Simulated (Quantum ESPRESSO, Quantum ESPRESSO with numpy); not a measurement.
# GaP: strain of the first free axis against imposed strain, fitted and tested on a withheld row

System: GaP, 1 Ga and 1 P in the cell. From the study “GaP under biaxial strain, [001] free”.

Method: DFT PBE, spin-orbit coupling, plane waves, PseudoDojo fully relativistic norm-conserving pseudopotentials, table fr-pbe-0.4-standard (Quantum ESPRESSO 7.5). Settings shared by all rows: cutoff 80 Ry, 6×6×6 k-mesh. Under tension the gap changes by -150 meV for each per cent of tension (line through 5 points, worst residual 4 meV). Semilocal functionals usually give gaps that are too small, and light masses that are too light along with them.

In-plane strain imposed, axis [001] free.

The table, with one value held back:

| imposed strain | strain of the first free axis |
| --- | --- |
| -0.03 | 0.02503 |
| -0.02 | 0.01696 |
| -0.01 | 0.00864 |
| -0.005 | 0.00445 |
| 0 | 0.00025 |
| 0.005 | ? |
| 0.01 | -0.00817 |
| 0.02 | -0.01668 |
| 0.03 | -0.02522 |

Fit the rows given and predict the strain of the first free axis at imposed strain = 0.005.

**Law.** Within linear elasticity a free axis answers in proportion to the imposed strain x; a constant takes up the residual stress of the start and a quadratic term the anharmonic part. In symbols, η = c0 + c1 x + c2 x².

**Fit.** Least squares on 8 rows gives c0 = 2.7345e-4, c1 = -0.838702 and c2 = -0.396858.

| imposed strain | computed | fit | computed − fit |
| --- | --- | --- | --- |
| -0.03 | 0.02503 | 0.025077 | -0.000047 |
| -0.02 | 0.01696 | 0.016889 | 0.000071 |
| -0.01 | 0.00864 | 0.008621 | 0.000019 |
| -0.005 | 0.00445 | 0.004457 | -0.000007 |
| 0 | 0.00025 | 0.000273 | -0.000023 |
| 0.01 | -0.00817 | -0.008153 | -0.000017 |
| 0.02 | -0.01668 | -0.016659 | -0.000021 |
| 0.03 | -0.02522 | -0.025245 | 0.000025 |

The ratio is c1 = -0.839, which is −2C12/C11.

**Prediction.** At imposed strain = 0.005 the law predicts -0.003930. The computed value is -0.00393, within one unit of its last digit of the prediction. The row lies between fitted rows, so this is an interpolation. The miss is of the size of the rounding of the printed values.

Wall times in the study that this comes from, which may hold more runs than are used here (Quantum ESPRESSO's pw.x, PBE, spin-orbit, GaP, 2 atoms, cutoff 80 Ry), all on 4 MPI ranks of Intel Xeon at 2.70GHz, shared host:

| run | k-mesh | dense mesh | runs | wall time |
| --- | --- | --- | --- | --- |
| SCF | 6×6×6 | – | 20 | 20 to 53 s each |
| cell relaxation | 6×6×6 | – | 1 | 2.5 min |
| states at fixed density | 10×10×10 | 10×10×10 | 9 | 78 s to 2 min each |
| bands at fixed density | – | – | 34 | 14 s to 5.6 min each |

Each time is that of one step. Some steps read the files of earlier runs, which need not all be listed here.

[Hosts, paths, dates, database ids (printed as entryN), source tags and the programs' standing remarks are cut or masked in the printed files.]
